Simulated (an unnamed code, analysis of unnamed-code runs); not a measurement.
# Migration in BPO4 (I-4): V_O hop (2.4 Å), charge 0, part 2 of 3

Wanted: path and barrier of a jump of O in BPO4 (I-4) at charge 0. The case: V_O hop (2.4 Å), in a cell of 48 host atoms with 1 O taken out.

unnamed code; plane-wave PAW DFT, PBEsol; nudged elastic band between two relaxed defect structures.

So far: The starting structure; Relaxation of the start point, charge 0; Relaxation of the end point, charge 0.

## (4) Nudged elastic band, charge 0

5 movable images are laid between the ends on a pair-potential path, which keeps atoms from colliding in the first guess. Each image feels the true force across the path and a spring force along it. The highest image is set to climb to the top of the path.

This step: plane-wave PAW DFT, PBEsol; nudged elastic band between two relaxed defect structures.

Input file q0.neb/input.yaml:

```yaml
crystal:
  lattice:
    - [-4.37728491, 4.37728491, 6.66684129]
    - [4.37728491, -4.37728491, 6.66684129]
    - [4.37728491, 4.37728491, -6.66684129]
  atoms:
    - { symbol: B, position: [0.13847934, 0.3740349, 0.23747433] }
    - { symbol: P, position: [0.00409518, 0.00075147, -0.00011884] }
    - { symbol: O, position: [0.13721515, 0.19421917, 0.19413539] }
    - { symbol: O, position: [0.30572071, 0.00072832, 0.44188854] }
    - { symbol: O, position: [0.05247907, 0.35675458, 0.03621597] }
    - { symbol: B, position: [0.11404473, 0.37835938, 0.74188187] }
    - { symbol: P, position: [0.00057778, 0.00229143, 0.50097633] }
    - { symbol: O, position: [0.12744285, 0.19867739, 0.69629486] }
    - { symbol: O, position: [0.31072584, 0.00881046, 0.94341694] }
    - { symbol: O, position: [0.49381731, 0.41816933, 0.81740289] }
    - { symbol: O, position: [0.0617781, 0.36656374, 0.55203724] }
    - { symbol: B, position: [0.12347461, 0.87338229, 0.24878077] }
    - { symbol: P, position: [-0.01051182, 0.49693238, -0.01199319] }
    - { symbol: O, position: [0.12482017, 0.68817115, 0.18921325] }
    - { symbol: O, position: [0.32438676, 0.49254075, 0.38939427] }
    - { symbol: O, position: [0.49476659, 0.93728699, 0.30678827] }
    - { symbol: O, position: [0.07145262, 0.87117571, 0.06465041] }
    - { symbol: B, position: [0.12953229, 0.87758922, 0.75203267] }
    - { symbol: P, position: [0.00777933, 0.50341853, 0.49664879] }
    - { symbol: O, position: [0.13732144, 0.69596466, 0.7006915] }
    - { symbol: O, position: [0.2916612, 0.51642899, 0.93382493] }
    - { symbol: O, position: [0.50502187, 0.93334238, 0.81234379] }
    - { symbol: O, position: [0.07415177, 0.87363219, 0.56586816] }
    - { symbol: B, position: [0.6283571, 0.383505, 0.28098904] }
    - { symbol: P, position: [0.50466594, 0.00211298, 0.00774159] }
    - { symbol: O, position: [0.63221413, 0.19793475, 0.21286128] }
    - { symbol: O, position: [0.80753046, 0.00245046, 0.44275257] }
    - { symbol: O, position: [1.02375589, 0.45068792, 0.3163498] }
    - { symbol: O, position: [0.51902969, 0.38187425, 0.09077325] }
    - { symbol: B, position: [0.61958092, 0.37173679, 0.75495322] }
    - { symbol: P, position: [0.49944043, -0.0018171, 0.50357813] }
    - { symbol: O, position: [0.6323207, 0.19020529, 0.70414251] }
    - { symbol: O, position: [0.81101744, 0.00470353, 0.93936052] }
    - { symbol: O, position: [0.97813617, 0.43413733, 0.78596283] }
    - { symbol: O, position: [0.55440794, 0.36398775, 0.56385557] }
    - { symbol: B, position: [0.62429239, 0.87549535, 0.25526202] }
    - { symbol: P, position: [0.4860903, 0.50207322, 0.0106588] }
    - { symbol: O, position: [0.62586945, 0.69234292, 0.20325182] }
    - { symbol: O, position: [0.81117386, 0.50753001, 0.42849049] }
    - { symbol: O, position: [0.99266657, 0.93418426, 0.30024921] }
    - { symbol: O, position: [0.56802861, 0.86866859, 0.0673133] }
    - { symbol: B, position: [0.63079267, 0.86839833, 0.75020603] }
    - { symbol: P, position: [0.52677672, 0.48531018, 0.48376686] }
    - { symbol: O, position: [0.64247049, 0.68692314, 0.69335942] }
    - { symbol: O, position: [0.79993599, 0.5056825, 0.93886331] }
    - { symbol: O, position: [0.99667299, 0.93200274, 0.79949187] }
    - { symbol: O, position: [0.56501597, 0.86324297, 0.55988386] }
basis:
  ecutwfc: 420
  xc_grid: 2
hamiltonian:
  xc: pbesol
kpoints:
  mp_grid: { grid: [1, 1, 1] }
scf:
  occupations: { method: fixed }
  max_iter: 80
output:
  forces: true
neb:
  images: 5
  f_tol: 0.05
  climbing: true
  initial_path: idpp
  max_iterations: 45
  order_check: false
  final_atoms:
    - { symbol: B, position: [0.12096819, 0.37300208, 0.25047186] }
    - { symbol: P, position: [-0.00416383, -0.00276876, -0.00342788] }
[... 6 atom lines left out ...]
    - { symbol: O, position: [0.30553372, 0.00964028, 0.93158514] }
    - { symbol: O, position: [0.5054067, 0.39618922, 0.82959502] }
[... 4 atom lines left out ...]
    - { symbol: O, position: [0.30268886, 0.50291872, 0.44018697] }
[... 5 atom lines left out ...]
    - { symbol: O, position: [0.31117408, 0.50528605, 0.9534459] }
[... 2 atom lines left out ...]
    - { symbol: B, position: [0.6145919, 0.39629393, 0.24296286] }
    - { symbol: P, position: [0.495866, 0.00741575, -0.01785697] }
    - { symbol: O, position: [0.61578846, 0.20771911, 0.13456775] }
[... 2 atom lines left out ...]
    - { symbol: O, position: [0.49072969, 0.42007852, 0.30200101] }
[... 7 atom lines left out ...]
    - { symbol: P, position: [0.51282135, 0.49734877, 0.03933065] }
    - { symbol: O, position: [0.63418633, 0.69880159, 0.18845769] }
    - { symbol: O, position: [0.80014175, 0.51368412, 0.4320062] }
[... 3 atom lines left out ...]
    - { symbol: P, position: [0.49522361, 0.49179029, 0.50284133] }
[... 3 atom lines left out ...]
    - { symbol: O, position: [0.56412771, 0.85052833, 0.54245927] }
```

On the command line:

```bash
dft run input.yaml --threads 4 --pin off --max-ram 7536MiB --backend cpu --events-out ev --progress --plain --runs-dir out
```

Numbers of over 12 decimals in the logs are rounded to 6 here.

The program printed:

```text
[...]
Warning: neb: disabling space-group detection — the band's intermediate images generally break the endpoint symmetry, so no spatial operation reduces the k-mesh or symmetrises the density, except that a semilocal band can use its path's symmetry ahead of [...]
[...]
parallel-image band execution: 4 concurrent image workers
NEB image 0
Crystal: 47 atoms, lattice volume = 510.963 Å³
Basis set: ecut = 420 eV, 9987 PW (Γ), exchange–correlation on 128×128×128 points (8 copies of the dense FFT grid, shifted against one another)
Bands: 172, of which v1, the nominal top of the filled ones, is band 125 counted from 1 (124 counted from 0)
Symmetry: 1 space group operations
k-points: 1
[...]
SCF iter   1: F=—  HF=-24558.498153 eV  |F-HF|=—  |Δ(HF+E_count)|=         —  Δρ=1.14e-2  dr2=5.49e-1  ethr=1.77e-3  ⟨swp⟩=6.0  Hψ=620  notcnv=0  defer=45
[...]
SCF iter   9: F=-24558.333647 eV  HF=-24558.333647 eV  |F-HF|=2.77e-8  |Δ(HF+E_count)|=   1.25e-7  Δρ=1.47e-6  dr2=1.46e-8  ethr=4.00e-11  ⟨swp⟩=6.0  Hψ=540  notcnv=0
SCF 1 converged in 9 iterations: F = -24558.333647 eV  dr2 = 1.46e-8
[...]
NSCF: frozen V_eff on 1 k-points
NEB image 6
SCF iter   1: F=—  HF=-24558.499897 eV  |F-HF|=—  |Δ(HF+E_count)|=         —  Δρ=1.16e-2  dr2=5.61e-1  ethr=1.77e-3  ⟨swp⟩=6.0  Hψ=675  notcnv=0  defer=45
[...]
SCF iter   9: F=-24558.333669 eV  HF=-24558.333669 eV  |F-HF|=2.62e-8  |Δ(HF+E_count)|=   9.94e-8  Δρ=1.49e-6  dr2=1.45e-8  ethr=4.00e-11  ⟨swp⟩=5.0  Hψ=531  notcnv=0
SCF 2 converged in 9 iterations: F = -24558.333669 eV  dr2 = 1.45e-8
[...]
NEB end point (image 0): max|allowed force component| = 1.912e-2 eV/Å (the criterion of neb.relax_end_points is 1.000e-2)
NEB end point (image 6): max|allowed force component| = 1.323e-2 eV/Å (the criterion of neb.relax_end_points is 1.000e-2)
NEB image 1
SCF iter   1: F=—  HF=-24557.973011 eV  |F-HF|=—  |Δ(HF+E_count)|=         —  Δρ=1.17e-2  dr2=5.98e-1  ethr=1.77e-3  ⟨swp⟩=7.0  Hψ=701  notcnv=0  defer=45
[...]
SCF iter   9: F=-24557.782707 eV  HF=-24557.782707 eV  |F-HF|=3.92e-8  |Δ(HF+E_count)|=   1.62e-7  Δρ=1.89e-6  dr2=2.09e-8  ethr=4.00e-11  ⟨swp⟩=6.0  Hψ=595  notcnv=0
SCF 3 converged in 9 iterations: F = -24557.782707 eV  dr2 = 2.09e-8
NEB image 2
SCF iter   1: F=—  HF=-24556.701029 eV  |F-HF|=—  |Δ(HF+E_count)|=         —  Δρ=1.22e-2  dr2=6.99e-1  ethr=1.77e-3  ⟨swp⟩=6.0  Hψ=621  notcnv=0  defer=45
[...]
SCF iter  10: F=-24556.477319 eV  HF=-24556.477319 eV  |F-HF|=4.14e-9  |Δ(HF+E_count)|=   1.00e-7  Δρ=2.54e-6  dr2=2.74e-8  ethr=4.00e-11  ⟨swp⟩=5.0  Hψ=524  notcnv=0
SCF 4 converged in 10 iterations: F = -24556.477319 eV  dr2 = 2.74e-8
NEB image 3
SCF iter   1: F=—  HF=-24555.544950 eV  |F-HF|=—  |Δ(HF+E_count)|=         —  Δρ=1.37e-2  dr2=9.78e-1  ethr=1.77e-3  ⟨swp⟩=6.0  Hψ=675  notcnv=0  defer=45
[...]
SCF iter  10: F=-24555.218920 eV  HF=-24555.218920 eV  |F-HF|=6.68e-8  |Δ(HF+E_count)|=   2.15e-7  Δρ=2.93e-6  dr2=4.68e-8  ethr=4.00e-11  ⟨swp⟩=4.0  Hψ=687  notcnv=0
SCF 5 converged in 10 iterations: F = -24555.218920 eV  dr2 = 4.68e-8
NEB image 4
SCF iter   1: F=—  HF=-24556.112016 eV  |F-HF|=—  |Δ(HF+E_count)|=         —  Δρ=1.26e-2  dr2=7.67e-1  ethr=1.77e-3  ⟨swp⟩=6.0  Hψ=670  notcnv=0  defer=45
[...]
SCF iter  10: F=-24555.866750 eV  HF=-24555.866750 eV  |F-HF|=2.06e-9  |Δ(HF+E_count)|=   9.89e-8  Δρ=2.99e-6  dr2=3.94e-8  ethr=4.00e-11  ⟨swp⟩=5.0  Hψ=529  notcnv=0
SCF 6 converged in 10 iterations: F = -24555.866750 eV  dr2 = 3.94e-8
NEB image 5
SCF iter   1: F=—  HF=-24557.676600 eV  |F-HF|=—  |Δ(HF+E_count)|=         —  Δρ=1.18e-2  dr2=5.91e-1  ethr=1.77e-3  ⟨swp⟩=8.0  Hψ=702  notcnv=0  defer=45
[...]
SCF iter   9: F=-24557.503162 eV  HF=-24557.503162 eV  |F-HF|=4.83e-8  |Δ(HF+E_count)|=   4.50e-7  Δρ=2.13e-6  dr2=2.92e-8  ethr=4.00e-11  ⟨swp⟩=6.0  Hψ=592  notcnv=0
SCF 7 converged in 9 iterations: F = -24557.503162 eV  dr2 = 2.92e-8
NEB iter   1: max|band force component| = 3.236e0 eV/Å  barrier→ = 3.1147 eV  barrier← = 3.1147 eV  Δτ_max = 0.0885 Å  (66 SCF iters)
NEB image 1
[...]
SCF iter   8: F=-24558.062931 eV  HF=-24558.062931 eV  |F-HF|=4.07e-9  |Δ(HF+E_count)|=   1.89e-7  Δρ=2.45e-6  dr2=2.39e-8  ethr=4.00e-11  ⟨swp⟩=6.0  Hψ=539  notcnv=0
SCF 8 converged in 8 iterations: F = -24558.062931 eV  dr2 = 2.39e-8
NEB image 2
[...]
SCF iter   9: F=-24557.049678 eV  HF=-24557.049678 eV  |F-HF|=1.05e-8  |Δ(HF+E_count)|=   2.58e-8  Δρ=1.10e-6  dr2=6.00e-9  ethr=4.00e-11  ⟨swp⟩=5.0  Hψ=510  notcnv=0
SCF 9 converged in 9 iterations: F = -24557.049678 eV  dr2 = 6.00e-9
NEB image 3
[...]
SCF iter   8: F=-24555.455819 eV  HF=-24555.455819 eV  |F-HF|=1.05e-7  |Δ(HF+E_count)|=   2.02e-7  Δρ=4.14e-6  dr2=8.37e-8  ethr=4.00e-11  ⟨swp⟩=6.0  Hψ=692  notcnv=0
SCF 10 converged in 8 iterations: F = -24555.455819 eV  dr2 = 8.37e-8
NEB image 4
[...]
SCF iter   9: F=-24556.271692 eV  HF=-24556.271692 eV  |F-HF|=1.62e-8  |Δ(HF+E_count)|=   5.10e-8  Δρ=1.69e-6  dr2=1.27e-8  ethr=4.00e-11  ⟨swp⟩=5.0  Hψ=509  notcnv=0
SCF 11 converged in 9 iterations: F = -24556.271692 eV  dr2 = 1.27e-8
NEB image 5
[...]
SCF iter   8: F=-24557.887193 eV  HF=-24557.887193 eV  |F-HF|=2.26e-8  |Δ(HF+E_count)|=   1.96e-7  Δρ=3.98e-6  dr2=6.15e-8  ethr=4.00e-11  ⟨swp⟩=6.0  Hψ=583  notcnv=0
SCF 12 converged in 8 iterations: F = -24557.887193 eV  dr2 = 6.15e-8
NEB iter   2: max|band force component| = 2.821e0 eV/Å  barrier→ = 2.8778 eV  barrier← = 2.8779 eV  Δτ_max = 0.2000 Å  (42 SCF iters)
NEB image 1
[...]
SCF iter   8: F=-24558.207089 eV  HF=-24558.207089 eV  |F-HF|=1.61e-9  |Δ(HF+E_count)|=   4.83e-7  Δρ=4.10e-6  dr2=7.08e-8  ethr=4.00e-11  ⟨swp⟩=7.0  Hψ=601  notcnv=0
SCF 13 converged in 8 iterations: F = -24558.207089 eV  dr2 = 7.08e-8
NEB image 2
[...]
SCF iter   9: F=-24557.490691 eV  HF=-24557.490691 eV  |F-HF|=3.80e-8  |Δ(HF+E_count)|=   9.82e-8  Δρ=2.18e-6  dr2=2.15e-8  ethr=4.00e-11  ⟨swp⟩=6.0  Hψ=569  notcnv=0
SCF 14 converged in 9 iterations: F = -24557.490691 eV  dr2 = 2.15e-8
NEB image 3
[...]
SCF iter   9: F=-24555.486237 eV  HF=-24555.486237 eV  |F-HF|=2.47e-10  |Δ(HF+E_count)|=   3.68e-7  Δρ=4.13e-6  dr2=7.44e-8  ethr=4.00e-11  ⟨swp⟩=7.0  Hψ=617  notcnv=0
SCF 15 converged in 9 iterations: F = -24555.486237 eV  dr2 = 7.44e-8
NEB image 4
[...]
NEB iter   7: max|band force component| = 1.764e-1 eV/Å  barrier→ = 2.8316 eV  barrier← = 2.8316 eV  CI = image 3  Δτ_max = 0.0236 Å  (36 SCF iters)
NEB iter   8: max|band force component| = 8.117e-2 eV/Å  barrier→ = 2.8284 eV  barrier← = 2.8284 eV  CI = image 3  Δτ_max = 0.0339 Å  (34 SCF iters)
NEB iter   9: max|band force component| = 9.841e-2 eV/Å  barrier→ = 2.8257 eV  barrier← = 2.8257 eV  CI = image 3  Δτ_max = 0.0170 Å  (34 SCF iters)
NEB iter  10: max|band force component| = 8.903e-2 eV/Å  barrier→ = 2.8245 eV  barrier← = 2.8245 eV  CI = image 3  Δτ_max = 0.0170 Å  (32 SCF iters)
NEB iter  11: max|band force component| = 6.067e-2 eV/Å  barrier→ = 2.8239 eV  barrier← = 2.8240 eV  CI = image 3  Δτ_max = 0.0048 Å  (30 SCF iters)
NEB image 1
[...]
SCF iter   5: F=-24558.255858 eV  HF=-24558.255858 eV  |F-HF|=2.58e-8  |Δ(HF+E_count)|=   1.55e-7  Δρ=3.08e-6  dr2=4.30e-8  ethr=4.00e-11  ⟨swp⟩=5.0  Hψ=600  notcnv=0
SCF 58 converged in 5 iterations: F = -24558.255858 eV  dr2 = 4.30e-8
NEB image 2
[...]
SCF iter   5: F=-24557.307507 eV  HF=-24557.307507 eV  |F-HF|=7.83e-9  |Δ(HF+E_count)|=   1.68e-7  Δρ=4.17e-6  dr2=6.82e-8  ethr=4.00e-11  ⟨swp⟩=7.0  Hψ=627  notcnv=0
SCF 59 converged in 5 iterations: F = -24557.307507 eV  dr2 = 6.82e-8
NEB image 3
[...]
SCF iter   6: F=-24555.509893 eV  HF=-24555.509893 eV  |F-HF|=1.68e-8  |Δ(HF+E_count)|=   5.86e-9  Δρ=1.98e-6  dr2=1.71e-8  ethr=4.00e-11  ⟨swp⟩=5.0  Hψ=530  notcnv=0
SCF 60 converged in 6 iterations: F = -24555.509893 eV  dr2 = 1.71e-8
NEB image 4
[...]
SCF iter   5: F=-24557.463452 eV  HF=-24557.463452 eV  |F-HF|=1.42e-8  |Δ(HF+E_count)|=   6.79e-8  Δρ=3.16e-6  dr2=4.54e-8  ethr=4.00e-11  ⟨swp⟩=6.0  Hψ=550  notcnv=0
SCF 61 converged in 5 iterations: F = -24557.463452 eV  dr2 = 4.54e-8
NEB image 5
[...]
SCF iter   5: F=-24558.243640 eV  HF=-24558.243640 eV  |F-HF|=1.14e-8  |Δ(HF+E_count)|=   6.70e-8  Δρ=2.35e-6  dr2=2.23e-8  ethr=4.00e-11  ⟨swp⟩=5.0  Hψ=528  notcnv=0
SCF 62 converged in 5 iterations: F = -24558.243640 eV  dr2 = 2.23e-8
NEB image 1
[...]
NEB image 2
[...]
NEB image 4
[...]
NEB image 5
[...]
NEB image 3
[...]
the band table was solved once a step of the walk had ended and its energy, with any forces and stress, was formed, with the checks that follow a solve (966 applications of the Hamiltonian). They found nothing against the state; [...]
NEB iter  12: max|band force component| = 2.782e-2 eV/Å  barrier→ = 2.8238 eV  barrier← = 2.8238 eV  CI = image 3  Δτ_max = 0.0000 Å  (26 SCF iters)
SCF converged after 6 iterations
Free energy (F): -24555.509893 eV
[...]
Internal energy: -24555.509893 eV  (E = F + TS)
E sigma→0 (E₀):  -24555.509893 eV
Fermi energy:    4.747177 eV
[...]
--- Forces (eV/Å), atoms counted from 1 ---
  atom   1  B      0.00233292    -0.00307039    -0.00072949
  atom   2  P     -0.00140312     0.00582650    -0.00034877
  [... 6 atoms left out ...]
  atom   9  O      0.00077969    -0.00264238    -0.00087268
  [... 11 atoms left out ...]
  atom  21  O     -0.00175824     0.00359085     0.00254112
  [... 2 atoms left out ...]
  atom  24  B      0.01366646    -0.01046455    -0.00308810
  atom  25  P     -0.00622014     0.00184486     0.00174265
  atom  26  O      0.00594982    -0.01093445     0.00192643
  [... 2 atoms left out ...]
  atom  29  O     -0.01671587     0.02530561     0.00683052
  [... 7 atoms left out ...]
  atom  37  P      0.00512683    -0.00097986    -0.00981235
  atom  38  O     -0.00682037     0.00009777     0.00091851
  atom  39  O     -0.01040502    -0.00690414    -0.00459917
  [... 3 atoms left out ...]
  atom  43  P     -0.00104425    -0.00440694     0.00222734
  [... 4 atoms left out ...]
  max |Σ_I F_I| component: 4.39e-5 eV/Å
--- Band table (eV) ---
[...]
this run last wrote the band of iteration 12 to <dir>
--- NEB band (7 images, 12 band iterations, 459 SCF iterations) ---
  forward barrier  = 2.823754 eV
  backward barrier = 2.823777 eV
  climbing image's point = of an order that was not read
  energies are F+E_penalty+E_count in eV, relative to image 0
  image     s (Å)  Δ vs image 0  max|band force component| (eV/Å)
      0    0.0000      0.000000                                 —
      1    0.5344      0.077789                          1.661e-2
      2    1.0688      1.026139                          1.531e-2
  *   3    1.6032      2.823754                          2.782e-2
      4    2.1574      0.870195                          9.653e-3
      5    2.7116      0.090007                          7.755e-3
      6    3.2658     -0.000023                                 —
  climbing-image geometry (image 3):
  cell:  # Å, volume = 510.9633 Å³
    - [-4.37728491, 4.37728491, 6.66684129]
    - [4.37728491, -4.37728491, 6.66684129]
    - [4.37728491, 4.37728491, -6.66684129]
  atoms:
    - { symbol: B, position: [0.125467, 0.373784, 0.236244] }
    - { symbol: P, position: [0.002813, -0.000960, -0.003681] }
    - { symbol: O, position: [0.133002, 0.193748, 0.190789] }
    - { symbol: O, position: [0.307358, -0.000744, 0.438532] }
    - { symbol: O, position: [0.053690, 0.360041, 0.040796] }
    - { symbol: B, position: [0.121665, 0.380257, 0.750539] }
    - { symbol: P, position: [0.002151, 0.003734, 0.500727] }
    - { symbol: O, position: [0.131457, 0.198253, 0.700190] }
    - { symbol: O, position: [0.313386, 0.009407, 0.941788] }
    - { symbol: O, position: [0.492259, 0.412314, 0.817289] }
    - { symbol: O, position: [0.068777, 0.367250, 0.557705] }
    - { symbol: B, position: [0.124196, 0.873719, 0.247415] }
    - { symbol: P, position: [-0.011776, 0.496964, -0.012802] }
    - { symbol: O, position: [0.122591, 0.688652, 0.187901] }
    - { symbol: O, position: [0.305170, 0.506263, 0.413527] }
    - { symbol: O, position: [0.496124, 0.938531, 0.303356] }
    - { symbol: O, position: [0.070958, 0.870214, 0.061835] }
    - { symbol: B, position: [0.130481, 0.877633, 0.749152] }
    - { symbol: P, position: [0.011497, 0.500889, 0.499489] }
    - { symbol: O, position: [0.140156, 0.694694, 0.696112] }
    - { symbol: O, position: [0.295045, 0.517356, 0.939828] }
    - { symbol: O, position: [0.498616, 0.930704, 0.799451] }
    - { symbol: O, position: [0.074050, 0.872784, 0.562941] }
    - { symbol: B, position: [0.643681, 0.375527, 0.281187] }
    - { symbol: P, position: [0.503362, -0.003058, -0.003408] }
    - { symbol: O, position: [0.642610, 0.193851, 0.191379] }
    - { symbol: O, position: [0.808575, 0.004068, 0.439794] }
    - { symbol: O, position: [1.000033, 0.436123, 0.298901] }
    - { symbol: O, position: [0.495118, 0.436616, 0.221877] }
    - { symbol: B, position: [0.616093, 0.369524, 0.759817] }
    - { symbol: P, position: [0.500606, -0.003778, 0.499032] }
    - { symbol: O, position: [0.634487, 0.187272, 0.701939] }
    - { symbol: O, position: [0.808351, 0.000114, 0.931846] }
    - { symbol: O, position: [0.979716, 0.432191, 0.786338] }
    - { symbol: O, position: [0.535880, 0.364682, 0.564756] }
    - { symbol: B, position: [0.625238, 0.873228, 0.251351] }
    - { symbol: P, position: [0.492064, 0.494879, 0.022800] }
    - { symbol: O, position: [0.628228, 0.693481, 0.201447] }
    - { symbol: O, position: [0.814527, 0.506145, 0.435696] }
    - { symbol: O, position: [0.995705, 0.938098, 0.301514] }
    - { symbol: O, position: [0.570330, 0.869975, 0.063934] }
    - { symbol: B, position: [0.627065, 0.866720, 0.742342] }
    - { symbol: P, position: [0.501694, 0.489027, 0.489484] }
    - { symbol: O, position: [0.633172, 0.686492, 0.693062] }
    - { symbol: O, position: [0.797854, 0.503897, 0.935327] }
    - { symbol: O, position: [0.998845, 0.930886, 0.798022] }
    - { symbol: O, position: [0.565471, 0.859436, 0.552935] }
```

Wall time 2.5 min (4 threads of Arm Neoverse V2, shared host); peak memory 1.7 GiB; 6.4 min of CPU time.

Reading the cycles: dr2 is the Hartree energy of the density residual (eV), the measure of convergence; HF is the Harris–Foulkes estimate of the energy, which meets the free energy F at convergence.

(Continued in part 3 of 3.)

[Logs are printed without paths, hosts, clocks, repeated set-up lines and the standing remarks that a program may print on its own settings, such as how far it seeks lower states.]

[Hosts, paths, dates, database ids (printed as entryN), source tags and the programs' standing remarks are cut or masked in the printed files.]
